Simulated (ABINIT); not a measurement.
# A GW run on WSe2 (P6_3/mmc) in ABINIT, with inputs changed, part 2 of 3

Aim: change inputs of a GW run on WSe2 (P6_3/mmc) and see what moves.

ABINIT 10.8.3; PBE and many-body steps on it, plane waves. Known limits of the many-body steps: not at the basis limit; no spin-orbit coupling; coarse k mesh.

So far. Step 4 (No symmetry in the self-energy): Against G0W0 in ABINIT (3×3×1 mesh, 137 bands, screening to 108.8 eV, Godby-Needs plasmon pole), the gap moves by +0.000 eV. Step 5 (Broadening of the poles): Against G0W0 in ABINIT (3×3×1 mesh, 137 bands, screening to 108.8 eV, Godby-Needs plasmon pole), the gap moves by +0.000 eV.

The database entry behind the starting cell differs from later determinations by our own check (a about 0.2 % long), so it need not match the best structure at ambient conditions.

### Step 6. Smaller part of the screening matrix

Level of this step: G0W0 on PBE, plane waves, norm-conserving pseudopotentials (ABINIT).

Contents of run.abi:

```
acell 3*1.0 Angstrom
rprim 
  3.290000000028 -0.000000000007 0.000000000000
  -1.645000000008 2.849223578479 0.000000000000
  0.000000000000 0.000000000000 12.970000000000
ntypat 2
znucl 74 34
natom 6
typat 1 1 2 2 2 2
xred 
  0.333333333333 0.666666666667 0.250000000000
  0.666666666667 0.333333333333 0.750000000000
  0.333333333333 0.666666666667 0.621000000000
  0.666666666667 0.333333333333 0.121000000000
  0.333333333333 0.666666666667 0.879000000000
  0.666666666667 0.333333333333 0.379000000000
pp_dirpath "pseudos"
pseudos "W.upf, Se.upf"
ecut 58
ngkpt 3 3 1
nshiftk 1
shiftk 0 0 0
kptopt 1
chksymbreak 0
istwfk *1
occopt 1
irdwfk 1
optdriver 4
nband 137
gwcalctyp 0
ecutsigx 58
symsigma 1
nkptgw 2
kptgw 
  0.0000000000 0.0000000000 0.0000000000
  0.3333333333 0.3333333333 0.0000000000
bdgw 
  61 64
  61 64
ecuteps 2
irdscr 1
ppmodel 1
indata_prefix "in"
outdata_prefix "out"
tmpdata_prefix "tmp"
```

The run is started by

```bash
OMP_NUM_THREADS=1 mpirun -n 4 abinit run.abi > log
```

Output:

```text
.Version 10.8.3 of ABINIT. v10.8.2 released Aug 2026.

 Symmetries : space group P6_3/m m c (#194); Bravais hP (primitive hexag.)
[... echo of the input left out ...]
== DATASET  1 ==================================================================
-   mpi_nproc: 4, omp_nthreads: 1 (-1 if OMP is not activated)

--- !DatasetInfo
iteration_state: {dtset: 1, }
dimensions: {natom: 6, nkpt: 3, mband: 137, nsppol: 1, nspinor: 1, nspden: 1, mpw: 17365, }
cutoff_energies: {ecut:  58.0, pawecutdg:  -1.0, }
electrons: {nelect:   1.24000000E+02, charge:   0.00000000E+00, occopt:   1.00000000E+00, tsmear:   1.00000000E-02, }

 SIGMA: Calculation of the GW corrections

 Based on a program developped by R.W. Godby, V. Olevano, G. Onida, and L. Reining.
 Incorporated in ABINIT by V. Olevano, G.-M. Rignanese, and M. Torrent.
.Using double precision arithmetic ; gwpc =  8

[... cell and pseudopotentials left out ...]
--------------------------------------------------------------------------------

 ==== K-mesh for the wavefunctions ====
 Number of points in the irreducible wedge :     3
[... list of points left out ...]
 Together with 24 symmetry operations and time-reversal symmetry
 yields     9 points in the full Brillouin Zone.

 ==== Q-mesh for screening function ====
 Number of points in the irreducible wedge :     3
[... list of points left out ...]
 Together with 24 symmetry operations and time-reversal symmetry
 yields     9 points in the full Brillouin Zone.

 vcoul_init : cutoff-mode = AUXILIARY_FUNCTION
 q-points for optical limit:   1
     1)      0.000010    0.000020    0.000030
 setmesh: FFT mesh size selected  =    40x   40x  180
          total number of points  =       288000

 Number of electrons calculated from density =  124.0000; Expected =  124.0000
[...]
number of omega for Sigma on real axis              0
 max omega for Sigma on real axis  [eV]           0.00
 zcut for avoiding poles [eV]                     0.10

 EPSILON^-1 parameters (SCR file):
 dimension of the eps^-1 matrix on file            317
 dimension of the eps^-1 matrix used                93
 number of plane-waves for wavefunctions         17365
 number of bands                                   137
 number of q-points in IBZ                           3
 number of frequencies                               2
 number of real frequencies                          1
 number of imag frequencies                          1

 matrix elements of self-energy operator (all in [eV])

 Perturbative Calculation

--- !SelfEnergy_ee
iteration_state: {dtset: 1, }
kpoint     : [   0.000,    0.000,    0.000, ]
spin       : 1
KS_gap     :    2.641
QP_gap     :    3.082
Delta_QP_KS:    0.441
data: !SigmaeeData |
     Band     E0 <VxcDFT>   SigX SigC(E0)      Z dSigC/dE  Sig(E)    E-E0       E
       61   8.758 -14.826 -17.379   2.734   0.810  -0.234 -14.679   0.147   8.905
       62   9.827 -16.046 -16.694   1.442   0.803  -0.245 -15.408   0.638  10.465
       63  12.468 -15.994 -11.310  -3.351   0.809  -0.237 -14.916   1.078  13.546
[...]
--- !SelfEnergy_ee
iteration_state: {dtset: 1, }
kpoint     : [   0.333,    0.333,    0.000, ]
spin       : 1
KS_gap     :    1.524
QP_gap     :    2.165
Delta_QP_KS:    0.641
data: !SigmaeeData |
     Band     E0 <VxcDFT>   SigX SigC(E0)      Z dSigC/dE  Sig(E)    E-E0       E
[...]
63  11.158 -16.260 -11.196  -3.603   0.800  -0.251 -15.092   1.168  12.326
       64  11.158 -16.260 -11.196  -3.603   0.800  -0.251 -15.092   1.168  12.326

== END DATASET(S) ==============================================================
================================================================================

 -outvars: echo values of variables after computation  --------
           etotal      0.0000000000E+00
            nband         137
             nkpt           3
          spgroup         194
 [... the other variables as echoed above ...]

 Calculation completed.
```

It took 11 s on 4 MPI ranks of Arm Neoverse V1, shared host; peak memory 1.8 GiB; 45 s of CPU time.

Numbers from this step:

```yaml
g0w0_gap_on_the_points_computed: 1.861 eV
starting_gap_on_the_mesh: 1.330 eV
k_of_the_valence_top: 0, 0, 0
k_of_the_conduction_bottom: 0.3333, 0.3333, 0
z_at_the_valence_top: 0.803
z_at_the_conduction_bottom: 0.8
least_direct_g0w0_gap_on_the_computed_points: 2.165 eV
```

### Step 7. Fewer bands in the self-energy

run.abi: that of step 6 with these lines changed.

```diff
@@ -28,3 +28,3 @@
 optdriver 4
-nband 137
+nband 82
 gwcalctyp 0
@@ -39,3 +39,3 @@
   61 64
-ecuteps 2
+ecuteps 4
 irdscr 1
```

Output:

```text
.Version 10.8.3 of ABINIT. v10.8.2 released Aug 2026.

 Symmetries : space group P6_3/m m c (#194); Bravais hP (primitive hexag.)
[... echo of the input left out ...]
== DATASET  1 ==================================================================
-   mpi_nproc: 4, omp_nthreads: 1 (-1 if OMP is not activated)

--- !DatasetInfo
iteration_state: {dtset: 1, }
dimensions: {natom: 6, nkpt: 3, mband: 82, nsppol: 1, nspinor: 1, nspden: 1, mpw: 17365, }
cutoff_energies: {ecut:  58.0, pawecutdg:  -1.0, }
electrons: {nelect:   1.24000000E+02, charge:   0.00000000E+00, occopt:   1.00000000E+00, tsmear:   1.00000000E-02, }

 SIGMA: Calculation of the GW corrections

 Based on a program developped by R.W. Godby, V. Olevano, G. Onida, and L. Reining.
 Incorporated in ABINIT by V. Olevano, G.-M. Rignanese, and M. Torrent.
.Using double precision arithmetic ; gwpc =  8

[... cell and pseudopotentials left out ...]
--------------------------------------------------------------------------------

 ==== K-mesh for the wavefunctions ====
 Number of points in the irreducible wedge :     3
[... list of points left out ...]
 Together with 24 symmetry operations and time-reversal symmetry
 yields     9 points in the full Brillouin Zone.

 ==== Q-mesh for screening function ====
 Number of points in the irreducible wedge :     3
[... list of points left out ...]
 Together with 24 symmetry operations and time-reversal symmetry
 yields     9 points in the full Brillouin Zone.

 vcoul_init : cutoff-mode = AUXILIARY_FUNCTION
 q-points for optical limit:   1
     1)      0.000010    0.000020    0.000030
 setmesh: FFT mesh size selected  =    40x   40x  180
          total number of points  =       288000

 Number of electrons calculated from density =  124.0000; Expected =  124.0000
[...]
number of omega for Sigma on real axis              0
 max omega for Sigma on real axis  [eV]           0.00
 zcut for avoiding poles [eV]                     0.10

 EPSILON^-1 parameters (SCR file):
 dimension of the eps^-1 matrix on file            317
 dimension of the eps^-1 matrix used               317
 number of plane-waves for wavefunctions         17365
 number of bands                                   137
 number of q-points in IBZ                           3
 number of frequencies                               2
 number of real frequencies                          1
 number of imag frequencies                          1

 matrix elements of self-energy operator (all in [eV])

 Perturbative Calculation

--- !SelfEnergy_ee
iteration_state: {dtset: 1, }
kpoint     : [   0.000,    0.000,    0.000, ]
spin       : 1
KS_gap     :    2.641
QP_gap     :    3.355
Delta_QP_KS:    0.714
data: !SigmaeeData |
     Band     E0 <VxcDFT>   SigX SigC(E0)      Z dSigC/dE  Sig(E)    E-E0       E
       61   8.758 -14.826 -17.379   3.640   0.819  -0.222 -13.936   0.890   9.648
       62   9.827 -16.046 -16.694   2.270   0.809  -0.236 -14.734   1.311  11.139
       63  12.468 -15.994 -11.310  -2.215   0.820  -0.219 -13.969   2.025  14.494
[...]
--- !SelfEnergy_ee
iteration_state: {dtset: 1, }
kpoint     : [   0.333,    0.333,    0.000, ]
spin       : 1
KS_gap     :    1.524
QP_gap     :    2.232
Delta_QP_KS:    0.708
data: !SigmaeeData |
     Band     E0 <VxcDFT>   SigX SigC(E0)      Z dSigC/dE  Sig(E)    E-E0       E
[...]
63  11.158 -16.260 -11.196  -2.696   0.805  -0.242 -14.353   1.907  13.065
       64  11.158 -16.260 -11.196  -2.696   0.805  -0.242 -14.353   1.907  13.065

== END DATASET(S) ==============================================================
================================================================================

 -outvars: echo values of variables after computation  --------
           etotal      0.0000000000E+00
            nband          82
             nkpt           3
          spgroup         194
 [... the other variables as echoed above ...]

 Calculation completed.
```

It took 14 s on 4 MPI ranks; peak memory 1.9 GiB; 54 s of CPU time.

This step gave:

```
G0W0 gap on the points computed              : 1.926 eV
starting gap on the mesh                     : 1.330 eV
k of the valence top                         : 0, 0, 0
k of the conduction bottom                   : 0.3333, 0.3333, 0
Z at the valence top                         : 0.809
Z at the conduction bottom                   : 0.805
least direct G0W0 gap on the computed points : 2.232 eV
```

### Step 8. Exchange cutoff

run.abi: that of step 7 with these lines changed.

```diff
@@ -28,5 +28,5 @@
 optdriver 4
-nband 82
+nband 137
 gwcalctyp 0
-ecutsigx 58
+ecutsigx 17.4
 symsigma 1
```

Output:

```text
.Version 10.8.3 of ABINIT. v10.8.2 released Aug 2026.

 Symmetries : space group P6_3/m m c (#194); Bravais hP (primitive hexag.)
[... echo of the input left out ...]
== DATASET  1 ==================================================================
-   mpi_nproc: 4, omp_nthreads: 1 (-1 if OMP is not activated)

--- !DatasetInfo
iteration_state: {dtset: 1, }
dimensions: {natom: 6, nkpt: 3, mband: 137, nsppol: 1, nspinor: 1, nspden: 1, mpw: 17365, }
cutoff_energies: {ecut:  58.0, pawecutdg:  -1.0, }
electrons: {nelect:   1.24000000E+02, charge:   0.00000000E+00, occopt:   1.00000000E+00, tsmear:   1.00000000E-02, }

 SIGMA: Calculation of the GW corrections

 Based on a program developped by R.W. Godby, V. Olevano, G. Onida, and L. Reining.
 Incorporated in ABINIT by V. Olevano, G.-M. Rignanese, and M. Torrent.
.Using double precision arithmetic ; gwpc =  8

[... cell and pseudopotentials left out ...]
--------------------------------------------------------------------------------

 ==== K-mesh for the wavefunctions ====
 Number of points in the irreducible wedge :     3
[... list of points left out ...]
 Together with 24 symmetry operations and time-reversal symmetry
 yields     9 points in the full Brillouin Zone.

 ==== Q-mesh for screening function ====
 Number of points in the irreducible wedge :     3
[... list of points left out ...]
 Together with 24 symmetry operations and time-reversal symmetry
 yields     9 points in the full Brillouin Zone.

 vcoul_init : cutoff-mode = AUXILIARY_FUNCTION
 q-points for optical limit:   1
     1)      0.000010    0.000020    0.000030
 setmesh: FFT mesh size selected  =    36x   36x  144
          total number of points  =       186624

 Number of electrons calculated from density =  124.0000; Expected =  124.0000
[...]
number of omega for Sigma on real axis              0
 max omega for Sigma on real axis  [eV]           0.00
 zcut for avoiding poles [eV]                     0.10

 EPSILON^-1 parameters (SCR file):
 dimension of the eps^-1 matrix on file            317
 dimension of the eps^-1 matrix used               317
 number of plane-waves for wavefunctions         17365
 number of bands                                   137
 number of q-points in IBZ                           3
 number of frequencies                               2
 number of real frequencies                          1
 number of imag frequencies                          1

 matrix elements of self-energy operator (all in [eV])

 Perturbative Calculation

--- !SelfEnergy_ee
iteration_state: {dtset: 1, }
kpoint     : [   0.000,    0.000,    0.000, ]
spin       : 1
KS_gap     :    2.641
QP_gap     :    3.295
Delta_QP_KS:    0.654
data: !SigmaeeData |
     Band     E0 <VxcDFT>   SigX SigC(E0)      Z dSigC/dE  Sig(E)    E-E0       E
       61   8.758 -14.826 -16.863   2.645   0.805  -0.243 -14.337   0.489   9.247
       62   9.827 -16.046 -16.489   1.369   0.797  -0.255 -15.308   0.738  10.565
       63  12.468 -15.994 -10.918  -3.343   0.803  -0.245 -14.602   1.392  13.860
[...]
--- !SelfEnergy_ee
iteration_state: {dtset: 1, }
kpoint     : [   0.333,    0.333,    0.000, ]
spin       : 1
KS_gap     :    1.524
QP_gap     :    2.097
Delta_QP_KS:    0.573
data: !SigmaeeData |
     Band     E0 <VxcDFT>   SigX SigC(E0)      Z dSigC/dE  Sig(E)    E-E0       E
[...]
63  11.158 -16.260 -11.145  -3.611   0.793  -0.261 -15.068   1.192  12.350
       64  11.158 -16.260 -11.145  -3.611   0.793  -0.261 -15.068   1.193  12.350

== END DATASET(S) ==============================================================
================================================================================

 -outvars: echo values of variables after computation  --------
           etotal      0.0000000000E+00
            nband         137
             nkpt           3
          spgroup         194
 [... the other variables as echoed above ...]

 Calculation completed.
```

The job ended after 14 s (4 MPI ranks; peak memory 1.7 GiB).

This step gave:

```
G0W0 gap on the points computed              : 1.785 eV
starting gap on the mesh                     : 1.330 eV
k of the valence top                         : 0, 0, 0
k of the conduction bottom                   : 0.3333, 0.3333, 0
Z at the valence top                         : 0.797
Z at the conduction bottom                   : 0.793
least direct G0W0 gap on the computed points : 2.097 eV
```

### Step 9. Exchange cutoff of one hartree

run.abi: that of step 8 with these lines changed.

```diff
@@ -30,3 +30,3 @@
 gwcalctyp 0
-ecutsigx 17.4
+ecutsigx 1
 symsigma 1
```

Output:

```text
.Version 10.8.3 of ABINIT. v10.8.2 released Aug 2026.

 Symmetries : space group P6_3/m m c (#194); Bravais hP (primitive hexag.)
[... echo of the input left out ...]
== DATASET  1 ==================================================================
-   mpi_nproc: 4, omp_nthreads: 1 (-1 if OMP is not activated)

--- !DatasetInfo
iteration_state: {dtset: 1, }
dimensions: {natom: 6, nkpt: 3, mband: 137, nsppol: 1, nspinor: 1, nspden: 1, mpw: 17365, }
cutoff_energies: {ecut:  58.0, pawecutdg:  -1.0, }
electrons: {nelect:   1.24000000E+02, charge:   0.00000000E+00, occopt:   1.00000000E+00, tsmear:   1.00000000E-02, }

 SIGMA: Calculation of the GW corrections

 Based on a program developped by R.W. Godby, V. Olevano, G. Onida, and L. Reining.
 Incorporated in ABINIT by V. Olevano, G.-M. Rignanese, and M. Torrent.
.Using double precision arithmetic ; gwpc =  8

[... cell and pseudopotentials left out ...]
--------------------------------------------------------------------------------

 ==== K-mesh for the wavefunctions ====
 Number of points in the irreducible wedge :     3
[... list of points left out ...]
 Together with 24 symmetry operations and time-reversal symmetry
 yields     9 points in the full Brillouin Zone.

 ==== Q-mesh for screening function ====
 Number of points in the irreducible wedge :     3
[... list of points left out ...]
 Together with 24 symmetry operations and time-reversal symmetry
 yields     9 points in the full Brillouin Zone.

 vcoul_init : cutoff-mode = AUXILIARY_FUNCTION
 q-points for optical limit:   1
     1)      0.000010    0.000020    0.000030
 setmesh: FFT mesh size selected  =    24x   24x   96
          total number of points  =        55296

 Number of electrons calculated from density =  124.0000; Expected =  124.0000
[...]
number of omega for Sigma on real axis              0
 max omega for Sigma on real axis  [eV]           0.00
 zcut for avoiding poles [eV]                     0.10

 EPSILON^-1 parameters (SCR file):
 dimension of the eps^-1 matrix on file            317
 dimension of the eps^-1 matrix used                53
 number of plane-waves for wavefunctions         17365
 number of bands                                   137
 number of q-points in IBZ                           3
 number of frequencies                               2
 number of real frequencies                          1
 number of imag frequencies                          1

 matrix elements of self-energy operator (all in [eV])

 Perturbative Calculation

--- !SelfEnergy_ee
iteration_state: {dtset: 1, }
kpoint     : [   0.000,    0.000,    0.000, ]
spin       : 1
KS_gap     :    2.641
QP_gap     :    2.953
Delta_QP_KS:    0.312
data: !SigmaeeData |
     Band     E0 <VxcDFT>   SigX SigC(E0)      Z dSigC/dE  Sig(E)    E-E0       E
       61   8.758 -14.826 -13.239   2.683   0.815  -0.227 -11.345   3.481  12.239
       62   9.827 -16.046 -11.659   1.438   0.808  -0.238 -11.340   4.705  14.532
       63  12.468 -15.994  -6.553  -3.278   0.814  -0.228 -10.977   5.017  17.485
[...]
--- !SelfEnergy_ee
iteration_state: {dtset: 1, }
kpoint     : [   0.333,    0.333,    0.000, ]
spin       : 1
KS_gap     :    1.524
QP_gap     :    2.515
Delta_QP_KS:    0.991
data: !SigmaeeData |
     Band     E0 <VxcDFT>   SigX SigC(E0)      Z dSigC/dE  Sig(E)    E-E0       E
[...]
63  11.158 -16.260  -6.249  -3.544   0.804  -0.243 -11.058   5.202  16.360
       64  11.158 -16.260  -6.249  -3.544   0.804  -0.243 -11.058   5.202  16.360

== END DATASET(S) ==============================================================
================================================================================

 -outvars: echo values of variables after computation  --------
           etotal      0.0000000000E+00
            nband         137
             nkpt           3
          spgroup         194
 [... the other variables as echoed above ...]

 Calculation completed.
```

It took 8.7 s on 4 MPI ranks; peak memory 1.1 GiB.

The run ended normally, though the input holds a fault or crude settings.

The fault put into this input: exchange cutoff of one hartree. It printed a gap of 1.83 eV, an artefact of the input.

(Continued in part 3 of 3.)

[Paths, hosts, dates, memory and timing lines, banners, echoed tables and standing remarks are left out of the program output.]

[Logs are printed without paths, hosts, clocks, repeated set-up lines and the standing remarks that a program may print on its own settings, such as how far it seeks lower states.]

[Runs of the session that timed out or met a known fault of the program may be left out.]

[Hosts, paths, dates, database ids (printed as entryN), source tags and the programs' standing remarks are cut or masked in the printed files.]

[G0W0 gaps are taken among the corrected bands and points alone; a level outside them can change the order at an edge.]

[Where the unnamed code stands beside ABINIT at settings called matched, ABINIT's density can come from a denser mesh and the files from another edition; pairs whose starting gaps differed by over 0.03 eV were left out, so agreement reads better than it is.]
